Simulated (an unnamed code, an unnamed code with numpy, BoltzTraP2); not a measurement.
# GaN: band edges, effective masses and transport, part 3 of 3

How do electrons and holes move in GaN? Find the band edges, their curvature and the transport coefficients against doping.

unnamed code; DFT LDA, scalar-relativistic, plane waves, PAW.

So far, gap on the ground-state mesh (eV): step 2 (a first look on a coarse mesh) 1.73; step 3 (relaxing cell and atoms, k-mesh 10×10×10, smearing width 0.02 eV) 1.96; step 6 (k-mesh 10×10×10, smearing width 0.01 eV, other band count) 1.96. Also hole density-of-states mass at 300 K (m_e): step 7 (transport from the interpolated bands) 2.75.

## 8. The same bands in BoltzTraP2

BoltzTraP2 reads the same dense bands, as an independent check.

This step: DFT LDA, scalar-relativistic, plane waves, PAW; rigid bands, constant relaxation time (BoltzTraP2 26.3.1).

Command:

```sh
> btp2 -vv -n 2 interpolate -m 3 -e -0.2 -E 0.2 boltztrap.boltztrap
> btp2 -vv -n 2 integrate interpolation.bt2 300:801:250
```

Numbers of over 12 decimals in the logs are rounded to 6 here.

Output:

```text
[... loader messages cut ...]
INFO    │ successfully loaded a VASP calculation
INFO    │ Fermi energy: 0.396707
INFO    │ Number of independent second-order linear response tensors: 1
INFO    │ Nvalence (before BANDANA) = 18.0
INFO    │ BANDANA output
INFO    │ 6 0.090631 0.360783 True
INFO    │ 7 0.192708 0.360783 True
INFO    │ 8 0.218767 0.360783 True
INFO    │ 9 0.432628 0.615792 True
INFO    │ Nvalence (after BANDANA chops off low and high lying bands) = 6.0
INFO    │ there are 413 irreducible k points in the input
INFO    │ 1239 irreducible k points have been requested
INFO    │ 48 unique rotations
INFO    │ 59472 total k points in the sphere
INFO    │ 1477 irreducible k points have been generated
INFO    │ the interpolation took 1.11 s
INFO    │ about to save the results to <dir>
INFO    │ saving the results took 0.0834 s
INFO    │ successfully loaded a BT2 calculation
INFO    │ Fermi energy: 0.396707
INFO    │ sucessfully loaded interpolation.bt2
INFO    │ rebuilding the bands took 0.619 s
INFO    │ computing the DOS took 0.323 s
INFO    │ smoothing the DOS took 0.000795 s
INFO    │ Temperatures: [300. 550. 800.]
INFO    │ Fermi level from DFT: 0.396707
INFO    │ Refined Fermi level: 0.396671
INFO    │ Intrinsic chemical potential for each T: [0.39667098 0.39667098 0.39667098]
INFO    │ Chemical potentials: [0.11436371 0.11483857 0.11531344 ... 0.59255282 0.59302768 0.59350255]
INFO    │ computing the FD moments took 0.426 s
INFO    │ trace output file: interpolation.trace
INFO    │ conductivity/seebeck output file: interpolation.condtens
INFO    │ Hall coefficient output file: interpolation.halltens
INFO    │ JSON output file: interpolation.btj
```

Run time: 6.5 s. Hardware: 2 threads of Arm Neoverse V1, shared host; peak memory 0.41 GiB.

Resolved: 1.6 or more steps of the interpolation mesh to the thermal or Fermi wavevector, and some 400 points in the thermal shell; interpolated between the rows of .condtens and .halltens to the stated doping; x, y and z agree. Transport, by row:

```csv
T (K),"doping (cm^-3, + holes)",mu - E_VBM (eV),S x (uV/K),sigma/tau x (1/(Ω m s)),kappa_e/tau x (W/(m K s)),"R_H xyz, B along z (cm³/C)",resolved by the mesh
300,-1.00e21,3.122,-6.4,6.70e19,4.04e14,-0.00558,no
300,-3.00e20,2.609,4.5,2.48e19,1.93e14,-0.0218,no
300,-1.00e20,2.319,-37.2,9.65e18,9.24e13,-0.0706,no
300,-3.00e19,2.128,-31.6,3.38e18,2.95e13,-0.239,no
300,-1.00e19,2.039,-120.8,1.39e18,8.71e12,-0.624,no
300,-1.00e18,1.944,-282.9,1.52e17,7.25e11,-6.06,no
300,1.00e18,0.1234,634.1,3.20e16,1.61e11,6.36,yes
300,1.00e19,0.0632,435.7,3.21e17,1.63e12,0.635,yes
300,3.00e19,0.0334,341.1,9.68e17,4.95e12,0.211,yes
300,1.00e20,-0.0028,238.1,3.26e18,1.73e13,0.0631,yes
300,3.00e20,-0.0451,150.6,9.60e18,5.81e13,0.0205,no
300,1.00e21,-0.122,81.9,3.14e19,2.01e14,0.00572,no
550,-1.00e21,3.118,-17.7,6.19e19,8.06e14,-0.00605,yes
550,-3.00e20,2.606,-27.4,2.55e19,3.46e14,-0.021,no
550,-1.00e20,2.311,-56.2,1.08e19,1.41e14,-0.0631,no
550,-3.00e19,2.119,-102.7,3.63e18,4.62e13,-0.216,no
550,-1.00e19,2.017,-170.2,1.34e18,1.43e13,-0.624,no
550,-1.00e18,1.882,-356,1.40e17,1.37e12,-6.21,no
550,1.00e18,0.2707,705.4,3.16e16,3.06e11,5.98,yes
550,1.00e19,0.161,507.2,3.16e17,3.08e12,0.598,yes
550,3.00e19,0.1079,412.9,9.46e17,9.29e12,0.199,yes
550,1.00e20,0.047,310.6,3.15e18,3.14e13,0.0593,yes
550,3.00e20,-0.0157,220.4,9.38e18,9.67e13,0.0194,yes
550,1.00e21,-0.1086,131.7,3.06e19,3.39e14,0.00558,yes
800,-1.00e21,3.109,-29.3,6.09e19,1.24e15,-0.00615,yes
800,-3.00e20,2.599,-43.5,2.54e19,4.85e14,-0.0209,yes
800,-1.00e20,2.3,-77.5,1.07e19,1.88e14,-0.0627,no
800,-3.00e19,2.101,-140.8,3.59e18,5.96e13,-0.212,no
800,-1.00e19,1.983,-216.9,1.27e18,1.97e13,-0.632,no
800,-1.00e18,1.804,-406.7,1.32e17,1.93e12,-6.29,no
800,1.00e18,0.4331,752.6,3.08e16,4.38e11,5.74,yes
800,1.00e19,0.274,554.4,3.08e17,4.42e12,0.574,yes
800,3.00e19,0.1973,460,9.24e17,1.33e13,0.191,yes
800,1.00e20,0.1112,357.2,3.07e18,4.45e13,0.0571,yes
800,3.00e20,0.0266,265.3,9.18e18,1.36e14,0.0188,yes
800,1.00e21,-0.0866,171,3.01e19,4.69e14,0.00548,yes
```

Where its mesh resolves the carriers it lies within 3 µV/K of the own sums, in the mean over directions.

## 9. Transport again, with the gap or the interpolation changed

A gap that is too small overstates the minority carriers when hot, so the conduction bands are shifted up rigidly.

This step: DFT LDA, scalar-relativistic, plane waves, PAW (unnamed code with numpy post-processing).

Numbers from this step:

| Property | Result |
| --- | --- |
| gap used | 3.23 eV |

Mean of the diagonal. Table of Seebeck coefficient by n-type doping:

```csv
n-type doping (cm^-3),300 K (μV/K),600 K (μV/K),900 K (μV/K)
1.0e17,-469,-565,-622
1.0e18,-275,-368,-424
3.0e18,-189,-276,-332
1.0e19,-,-183,-234
3.0e19,-60.1,-112,-154
1.0e20,-28.9,-58.2,-85.9
3.0e20,-15.8,-32.6,-48.9
1.0e21,-9,-,-
```

Mean of the diagonal. Table of Seebeck coefficient by p-type doping:

```csv
p-type doping (cm^-3),300 K (μV/K),600 K (μV/K),900 K (μV/K)
1.0e17,832,916,967
1.0e18,634,717,769
3.0e18,539,623,674
1.0e19,436,519,570
3.0e19,342,425,476
1.0e20,240,322,373
3.0e20,154,231,281
1.0e21,80.1,141,185
```

Settings: bands on 24×24×24 points, 2526 star functions (5 a point), sums on 120×120×120; conduction bands shifted by 1.27 eV, to a gap of 3.23 eV (a typed value near the measured gaps).

For p-type 1e18 cm⁻³ at 900 K the Seebeck coefficient goes from 769 to 769 µV/K.

## 10. A request that does not fit

In this try the input is made faulty on purpose, to show what that does.

An input tried on the way.

This step: DFT LDA, scalar-relativistic, plane waves, PAW (unnamed code).

input.yaml reads:

```yaml
crystal:
  lattice:
    - [0.0, 2.2277008339, 2.2277008339]
    - [2.2277008339, 0.0, 2.2277008339]
    - [2.2277008339, 2.2277008339, 0.0]
  atoms:
    - { symbol: Ga, position: [0.0, 0.0, 0.0] }
    - { symbol: "N", position: [0.25, 0.25, 0.25] }
kpoints:
  mp_grid: { grid: [10, 10, 10] }
hamiltonian:
  xc: lda
scf:
  occupations: { method: fixed }
output:
  forces: true
  stress: true
  eigenvalues: true
phonons:
  method: dfpt
  qpoints: [[0, 0, 0]]
  electron_phonon_deformation_potentials: { window_half_width: 1.0 }
```

Command:

```sh
> dft run input.yaml --threads 2 --pin off --max-ram 5120MiB --backend cpu --events-out ev --progress --plain --runs-dir out
```

Output:

```text
Error: phonons.electron_phonon_deformation_potentials: without scf.occupations: <smearing|tetrahedron|explicit> — under fixed occupations the pass over k and k+q converges the filled bands alone, so the bands above them are not fit to be written, and the export is of the bands about the Fermi level of a smeared state; use a smeared scf.occupations method
```

Run time: 0.01 s. Hardware: 2 threads; peak memory 0.31 GiB.

The program refused the input before any cycle.

The program's message: “Error: phonons.electron_phonon_deformation_potentials: without scf.occupations: <smearing|tetrahedron|explicit> — under fixed occupations the pass over k and k+q converges the filled bands alone, so t …”

The fault put into the input: the export needs empty bands converged at k and k + q, which fixed occupations do not give.

## 11. A request that does not fit

In this try the input is made faulty on purpose, to show what that does.

input.yaml, as its differences from that of step 10:

```diff
@@ -19,4 +19,3 @@
 phonons:
-  method: dfpt
-  qpoints: [[0, 0, 0]]
-  electron_phonon_deformation_potentials: { window_half_width: 1.0 }
+  electrical_resistivity: { temperatures: [300] }
+  qmesh: [2, 2, 2]
```

Output:

```text
Error: phonons.electrical_resistivity with scf.occupations: <method: fixed | width below 1e-15 eV> — under fixed occupations no state is partly filled, and the resistivity is of the states about the Fermi level of a metal; use a smeared scf.occupations method, or remove phonons.electrical_resistivity
```

Run time: 0.01 s. Hardware: 2 threads; peak memory 0.31 GiB.

The program refused the input before any cycle.

The program's message: “Error: phonons.electrical_resistivity with scf.occupations: <method: fixed | width below 1e-15 eV> — under fixed occupations no state is partly filled, and the resistivity is of the states about the F …”

The fault put into the input: a metal's resistivity asked of a crystal with a gap.

## 12. Outcome

- gap: 1.955 eV, direct
- valence-band maximum: Γ
- conduction-band minimum: Γ
- electron masses (mₑ): 0.177, 0.177, 0.177
- hole masses along [100], from the top branch down (mₑ): 0.849, 0.849, 0.181
- hole masses along [111], from the top branch down (mₑ): 1.91, 1.91, 0.146
- Seebeck coefficient at 300 K, p-type 1e19 cm⁻³ (x, y, z): 436, 436, 436 µV/K

What this shows: GaN has a direct gap of 1.96 eV at this level, from Γ to Γ, with conductivity masses of 0.18 mₑ (from the curvature) for electrons and 0.88 mₑ (thermal average) for holes. The conduction valley is nearly isotropic. The valence top is 3-fold degenerate, so holes have several branches whose masses depend on direction. Spin–orbit coupling, left out here, would split a branch off, which lowers the hole density of states and the p-type Seebeck coefficient. At 1e20 cm⁻³ and 300 K the power factor over τ is larger for holes, by a factor of 20; equal relaxation times are assumed, which favours heavy bands. BoltzTraP2 and the finer own interpolation differ by 0 µV/K in the median over 4 shared points, 2 at most. In a two-band k·p picture mₑ/m* = 1 + E_P/E_g, which gives a Kane energy of 9 eV: the mass scales with the gap, so a level that opens the gap makes the electrons heavier. Between 1e17 and 1e18 cm⁻³ the Seebeck coefficient of holes falls by 198 µV/K, the (k/e) ln 10 = 198 µV/K a decade of a non-degenerate gas. Semilocal functionals usually give gaps that are too small, and light masses that are too light along with them. Spin–orbit coupling is left out, which can shift and split bands of the heavier elements.

[Launcher and loader lines and one remark on files are left out of these logs.]

[Logs are printed without paths, hosts, clocks, repeated set-up lines and the standing remarks that a program may print on its own settings, such as how far it seeks lower states.]

[Hosts, paths, dates, database ids (printed as entryN), source tags and the programs' standing remarks are cut or masked in the printed files.]
